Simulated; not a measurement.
# GaN (P6_3mc): F_i (void), q = −1, part 2 of 2

Aim: the structure, spin and electronic states of F_i (void) in GaN (P6_3mc) with charge −1. The model is a cell of 72 host atoms with 1 F put in.

Plane-wave PAW DFT, r2SCAN; relaxation and single points of a defect supercell at fixed charge in a uniform background.

So far: The starting structure; Relaxation, r2SCAN.

## (3) Single point

Level of this step: plane-wave PAW DFT, r2SCAN; single point of a charged defect supercell on the structure relaxed with r2SCAN; PAW set soft_1.

The relaxed structure is kept and the sampling changed to a 2×2×2 shifted mesh. This run also reports how far each state near the gap is spread.

The sampling is now a 2×2×2 shifted mesh.

Contents of qm1.point/input.yaml:

```yaml
crystal:
  checkpoint: "../qm1.relax.run"
  host: checkpoint
total_charge: -1
basis:
  ecutwfc: 500
  xc_grid: 2
hamiltonian:
  xc: r2scan
  pseudopotentials: { kind: paw, paw: { folder: soft_1 } }
kpoints:
  mp_grid: { grid: [2, 2, 2], shift: [0.5, 0.5, 0.5] }
scf:
  occupations: { method: fermi_dirac, width: 0.01 }
  max_iter: 100
output:
  forces: true
  eigenvalues: true
  charged_corrections:
    epsilon: [5.83, 5.83, 6.02]
    static_epsilon: [10.1, 10.1, 11.19]
    defect_position: [0.666667, 0.666667, 0.09375]
  eigenstates: { localisation: true }
  populations: true
  band_densities: [{ bands: [v1, v1] }, { bands: [c1, c1] }]
  write_density: true
  write_potential: true
  volumetric_format: npy
checkpoint:
  read: "../qm1.relax.run"
  write: "../qm1.point.run"
  compress: false
  write_wavefunctions: false
  write_every: 100000
```

Launch:

```bash
$ dft run input.yaml --threads 4 --pin off --max-ram 15073MiB --backend cpu --events-out ev --progress --plain --runs-dir out
```

Numbers of over 12 decimals in the logs are rounded to 6 here.

The log of the run:

```text
[...]
crystal.checkpoint: the structure is that of <dir>, a `relax` run, at its step 5: its result, under r2scan at a charge of -1 e; 73 atoms read, 0 with a starting moment; crystal.structure_sha256 for this input is
[...]
Crystal: 73 atoms, lattice volume = 818.845 Å³
Basis set: ecut = 500 eV, 20899 PW (Γ), exchange–correlation on 144×144×160 points (8 copies of the dense FFT grid, shifted against one another)
Bands: 401, of which v1, the nominal top of the filled ones, is band 328 counted from 1 (327 counted from 0)
Symmetry: 1 space group operations
[...]
k-points: 4 of 8 (time reversal used)
[...]
Stability of the state it starts from, as read at its close in the unpolarized treatment: not read negative (Ritz values of 1 − χ₀K, real part plus size of imaginary part, from 1.0 to 1.3, by its mixing steps under no symmetry)
[...]
SCF iter   7: F=-151146.212800 eV  HF=-151146.212800 eV  |F-HF|=1.94e-8  |Δ(HF+E_count)|=   3.13e-8  Δρ=3.29e-6  dr2=5.91e-8  dr2_τ=6.10e-9  ethr=1.52e-11  ⟨swp⟩=8.0  Hψ=11133  notcnv=0
SCF 1 converged in 7 iterations: F = -151146.212800 eV  dr2 = 5.91e-8
[...]
SCF converged after 7 iterations
Free energy (F): -151146.212800 eV
[...]
Internal energy: -151146.212800 eV  (E = F + TS)
E sigma→0 (E₀):  -151146.212800 eV
Fermi energy:    11.162745 eV
[...]
--- Forces (eV/Å), atoms counted from 1 ---
  atom   1  Ga    -0.01013719    -0.00139018     0.00632906
  atom   2  Ga     0.00373407    -0.00413388     0.00311166
  [... 30 atoms left out ...]
  atom  33  Ga    -0.00161808    -0.01031297     0.00584711
  [... 2 atoms left out ...]
  atom  36  N      0.01385116     0.03413704    -0.01246367
  [... 1 atom left out ...]
  atom  38  Ga    -0.00517788    -0.00035521    -0.00287200
  [... 2 atoms left out ...]
  atom  41  Ga    -0.00752716    -0.00174891    -0.00681483
  [... 18 atoms left out ...]
  atom  60  N      0.01334491    -0.00938189     0.01920080
  [... 1 atom left out ...]
  atom  62  Ga     0.01192366    -0.00378975     0.01735083
  [... 2 atoms left out ...]
  atom  65  Ga     0.00129451     0.00167070     0.00480579
  [... 2 atoms left out ...]
  atom  68  N     -0.02765549    -0.01790409    -0.00636416
  [... 1 atom left out ...]
  atom  70  Ga     0.00447132     0.00356884    -0.00135639
  [... 2 atoms left out ...]
  atom  73  F      0.00419442    -0.00008244     0.00378410
  max |Σ_I F_I| component: 3.09e-3 eV/Å
[...]
F Makov-Payne    = n/a  (the rows are of the electrons' constant alone; dft place-levels tells what screens the charge)
[...]
--- Band table (eV) ---
[...]
[... further k-points left out ...]
--- Löwdin populations: 73 sites ---
  site symbol       q [e]
     0     Ga     12.1584
     1     Ga     12.1583
  [... 30 atoms left out ...]
    32     Ga     12.1550
  [... 2 atoms left out ...]
    35      N      5.8155
  [... 1 atom left out ...]
    37     Ga     12.1082
  [... 2 atoms left out ...]
    40     Ga     12.1551
  [... 18 atoms left out ...]
    59      N      5.8153
  [... 1 atom left out ...]
    61     Ga     12.1083
  [... 2 atoms left out ...]
    64     Ga     12.1552
  [... 2 atoms left out ...]
    67      N      5.8155
  [... 1 atom left out ...]
    69     Ga     12.1081
  [... 2 atoms left out ...]
    72      F      7.4594
  spilling = 0.001793 (of n_electrons = 656.000000)
--- Band densities, each state counted as filled ---
  window                                       electrons  max residual (eV)  cut levels
  bands: [v1, v1]                               2.000000             2.3e-9           0
  bands: [c1, c1]                               2.000000             1.3e-4           0
```

The job ended after 1.7 min (4 threads of Intel Xeon Platinum 8559C (Emerald Rapids), shared host; peak memory 7.3 GiB).

In the SCF lines HF is the Harris–Foulkes energy and dr2 the Hartree energy of the density residual, in eV; the loop may stop once dr2 is under the threshold and the program's other checks hold. Hψ counts applications of the Hamiltonian.

Under r2SCAN at a 2×2×2 shifted mesh the largest force component on this structure is 0.03 eV/Å.

States next to the filling edge at the first k-point, on the run's own zero (eigenstates.tsv). The participation number counts the atoms that a state is spread over, of 73; bands count from 0.

| spin | band | energy (eV) | occupation | participation | largest share on | share |
| --- | --- | --- | --- | --- | --- | --- |
| both | 322 | 8.982 | 2.00 | 40.9 | N63 | 0.06 |
| both | 323 | 9.033 | 2.00 | 46.4 | N36 | 0.04 |
| both | 324 | 9.065 | 2.00 | 39.5 | N47 | 0.06 |
| both | 325 | 9.100 | 2.00 | 28.0 | N39 | 0.10 |
| both | 326 | 9.276 | 2.00 | 41.7 | N71 | 0.06 |
| both | 327 | 9.329 | 2.00 | 39.5 | N47 | 0.07 |
| both | 328 | 13.450 | 0.00 | 69.1 | N27 | 0.02 |
| both | 329 | 14.231 | 0.00 | 59.9 | N19 | 0.03 |
| both | 330 | 14.261 | 0.00 | 60.4 | N43 | 0.03 |
| both | 331 | 14.513 | 0.00 | 67.0 | Ga2 | 0.02 |
| both | 332 | 14.558 | 0.00 | 68.6 | Ga50 | 0.02 |

Under r2SCAN at the first k-point of a 2×2×2 shifted mesh, the highest filled state is spread over 40 of 73 atoms, and the lowest empty one, 4.12 eV above it, is spread over 69 of 73 atoms.

Valence electrons by atom (Löwdin), nearest atoms first, with the excess over far atoms of the same element, which can also hold differences between inequivalent host sites (the log counts sites from 0):

| atom | distance from the centre (Å) | electrons | excess |
| --- | --- | --- | --- |
| F73 | 0.20 | 7.459 | - |
| Ga70 | 2.06 | 12.108 | -0.049 |
| Ga38 | 2.06 | 12.108 | -0.049 |
| Ga62 | 2.06 | 12.108 | -0.049 |
| N36 | 2.20 | 5.815 | -0.013 |
| N60 | 2.20 | 5.815 | -0.013 |
| N68 | 2.20 | 5.815 | -0.013 |
| Ga41 | 2.43 | 12.155 | -0.002 |

Smooth density of the highest filled band in the ac plane at fractional y = 0.667, through the centre, with atoms of F within 0.45 Å of it.

Values in units of 1e-2 Å⁻³, 13 rows by 16 columns, each cell a mean:
```
0.0 0.2 0.5 0.4 0.1 0.0 0.1 0.7 1.0 0.3 0.0 0.0 0.4 0.9 0.4 0.1
0.0 0.1 0.2 0.1 0.0 0.0 0.1 0.3 0.3 0.1 0.0 0.0 0.2 0.3 0.1 0.0
0.0 0.0 0.0 0.0 0.0 0.0 0.0 0.0 0.0 0.0 0.0 0.0 0.0 0.0 0.0 0.0
0.0 0.1 0.2 0.2 0.0 0.0 0.0 0.2 0.3 0.1 0.0 0.0 0.1 0.3 0.2 0.0
0.0 0.1 0.2 0.1 0.0 0.0 0.0 0.2 0.2 0.1 0.0 0.0 0.1 0.3 0.1 0.0
0.0 0.0 0.0 0.0 0.0 0.0 0.0 0.0 0.0 0.0 0.0 0.0 0.0 0.0 0.0 0.0
0.0 0.1 0.2 0.1 0.0 0.0 0.0 0.2 0.2 0.1 0.0 0.0 0.1 0.2 0.1 0.0
0.0 0.1 0.2 0.1 0.0 0.0 0.0 0.2 0.2 0.1 0.0 0.0 0.1 0.3 0.1 0.0
0.0 0.0 0.0 0.0 0.0 0.0 0.0 0.0 0.0 0.0 0.0 0.0 0.0 0.0 0.0 0.0
0.0 0.0 0.1 0.1 0.0 0.0 0.0 0.2 0.3 0.1 0.0 0.0 0.1 0.2 0.2 0.0
0.0 0.1 0.4 0.4 0.1 0.0 0.1 0.5 0.6 0.2 0.1 0.0 0.3 0.7 0.4 0.0
0.0 0.0 0.1 0.1 0.0 0.0 0.0 0.1 0.1 0.1 1.8 1.9 0.1 0.1 0.1 0.0
0.0 0.0 0.1 0.1 0.0 0.0 0.0 0.2 0.2 0.2 2.2 0.3 0.1 0.2 0.1 0.0
```
Columns run along a (9.5 Å), rows up along c (10.4 Å). Atoms in or near the plane, at fractional coordinates: F at (0.67, 0.07).

Smooth density of the lowest empty band in the ac plane at fractional y = 0.667, through the centre, with atoms of F within 0.45 Å of it.

Ten even steps from '_' (0.09 × 1e-3 Å⁻³) to '@' (4.69 × 1e-3 Å⁻³), each cell a mean:
```
--::..........::----::::....________________....::::--
::..____....__..::::........________________....__..::
::::..______....::::....______....::::......____....::
====--::::::--======--::::..::::--======--::::::::--==
****++======++++****++==------==++++**++++==----==++++
****==--::::--==++**++==--::::--==++++++==--::::--==++
==--::........::--==--::........::--==--::........::--
--::..__....__..::--::..__....__..::--::..__....__..::
----::........::------....____..::------::..____..::--
**++++==----==++++++++==--::::--==++++++==--::::--==++
######**++++####%%####**======++**####****======++**##
##**++==----++**####**==--::::==********==--::::==**##
==--::........--====--::........--====--::........--==
--::........__..::--::..........::----::........__..::
--::..______..::----::..____....::------......__..::--
====--::::::--========--::::::--==++++++==--::::::--==
****++++====++++**++++====--==++**######**++----====++
++++==--::::--==++++====--::::--++++****++--::::----==
----::........::::--::::....__..::::--::::........::::
::::..__....__..::::::..__..__________________......::
--::::........::::----::..____________________....::--
++++==--------==++++++==--::..____--++..____..::--==++
******++++++************++--::____++@@::__..::==******
++++==--::--==++++++++==--::..______..______..--==++**
```
Columns run along a (9.5 Å), rows up along c (10.4 Å). Atoms in or near the plane, at fractional coordinates: F at (0.67, 0.07).

Valence density in the ac plane at fractional y = 0.667, through the centre, with atoms of F within 0.45 Å of it. It is the smooth field of the valence electrons, not physical close to the nuclei.

Values in units of 1e0 e/Å³, 13 rows by 16 columns, each cell a mean:
```
0.1 0.2 0.6 0.5 0.1 0.1 0.2 0.5 0.5 0.2 0.1 0.1 0.3 0.6 0.4 0.1
0.0 0.1 0.3 0.2 0.1 0.0 0.1 0.2 0.3 0.1 0.0 0.1 0.2 0.3 0.2 0.1
0.0 0.1 0.3 0.2 0.1 0.0 0.1 0.2 0.3 0.1 0.0 0.1 0.2 0.3 0.2 0.1
0.1 0.2 0.6 0.5 0.2 0.1 0.2 0.5 0.6 0.2 0.1 0.1 0.3 0.6 0.4 0.1
0.0 0.1 0.4 0.3 0.1 0.0 0.1 0.3 0.4 0.1 0.0 0.1 0.2 0.4 0.2 0.1
0.0 0.1 0.2 0.2 0.1 0.0 0.1 0.2 0.2 0.1 0.0 0.1 0.1 0.2 0.1 0.1
0.1 0.2 0.6 0.5 0.1 0.1 0.1 0.5 0.5 0.2 0.1 0.1 0.3 0.6 0.3 0.1
0.1 0.2 0.5 0.4 0.1 0.0 0.1 0.4 0.5 0.2 0.1 0.1 0.3 0.5 0.3 0.1
0.0 0.1 0.2 0.2 0.1 0.0 0.1 0.2 0.2 0.1 0.0 0.0 0.1 0.2 0.1 0.0
0.1 0.2 0.5 0.4 0.1 0.1 0.1 0.4 0.5 0.2 0.1 0.1 0.3 0.5 0.3 0.1
0.1 0.2 0.6 0.5 0.1 0.1 0.1 0.4 0.5 0.2 0.2 0.2 0.3 0.5 0.3 0.1
0.0 0.1 0.2 0.2 0.1 0.0 0.1 0.2 0.2 0.7 6.2 3.8 0.3 0.2 0.1 0.1
0.1 0.2 0.4 0.3 0.1 0.1 0.1 0.3 0.3 0.6 4.2 2.7 0.4 0.4 0.2 0.1
```
Columns run along a (9.5 Å), rows up along c (10.4 Å). Atoms in or near the plane, at fractional coordinates: F at (0.67, 0.07).

From the caveats of place-levels on the r2SCAN run of this state at a 2×2×2 shifted mesh, each cut to its opening words:

- charge −1: how wide its charge is, is not read beside other atoms or cores, and a band state would take no correction
- charge −1: its displacements don't fall off away from the defect: farther atoms stand 0.021 Å off the host's places

## (4) Summary of results

| Quantity | Value |
| --- | --- |
| charge | −1 |
| total moment | none, the run has no spin polarisation |
| energy gained in the first finished relaxation of this state as set up | 2.91 eV, from the start as set up |
| largest displacement from the places given at the start | 0.20 Å |
| neighbours of F73 | Ga 1.97, Ga 1.97, Ga 1.97, N 2.31, N 2.31, N 2.31 Å |
| highest filled state at the first k-point | spread over 40 of 73 atoms |
| lowest empty state at the first k-point | 4.12 eV above it, spread over 69 of 73 atoms |

In words: At charge −1 the cell relaxes by 2.91 eV from its start (a figure that depends in part on that start) in its first finished relaxation; after the last one (r2SCAN) atoms stand up to 0.20 Å from the places given at the start; at the first k-point the highest filled state is spread over 40 of 73 atoms and the lowest empty one lies 4.12 eV above it. place-levels (r2SCAN) holds charge −1 at 0 μB, and puts (0/−1) at 0.06 eV above the valence top, with a gap of 2.35 eV. The energy fell by 2.913 eV from the randomly displaced start; against the sites as typed, F73 ends farthest off, by 0.20 Å, once the mean shift is taken out. Against a neutral run at the same places, place-levels reads the difference in charge as wide (3.29 Å where it is widest against the cell, wide from 1.43 Å); the carrier so read can be that of either run. Keep in mind: r2SCAN makes the gap too small and tends to spread out bound carriers.

[Logs are printed without paths, hosts, clocks, repeated set-up lines and the standing remarks that a program may print on its own settings, such as how far it seeks lower states.]

[Hosts, paths, dates, database ids (printed as entryN), source tags and the programs' standing remarks are cut or masked in the printed files.]

[A defect's name tells the site on which it was built; relaxed atoms can leave that site.]

[For some hosts the program warned that the k-mesh of the response run may be too coarse for force constants and the static dielectric constant; such warnings are not shown here.]
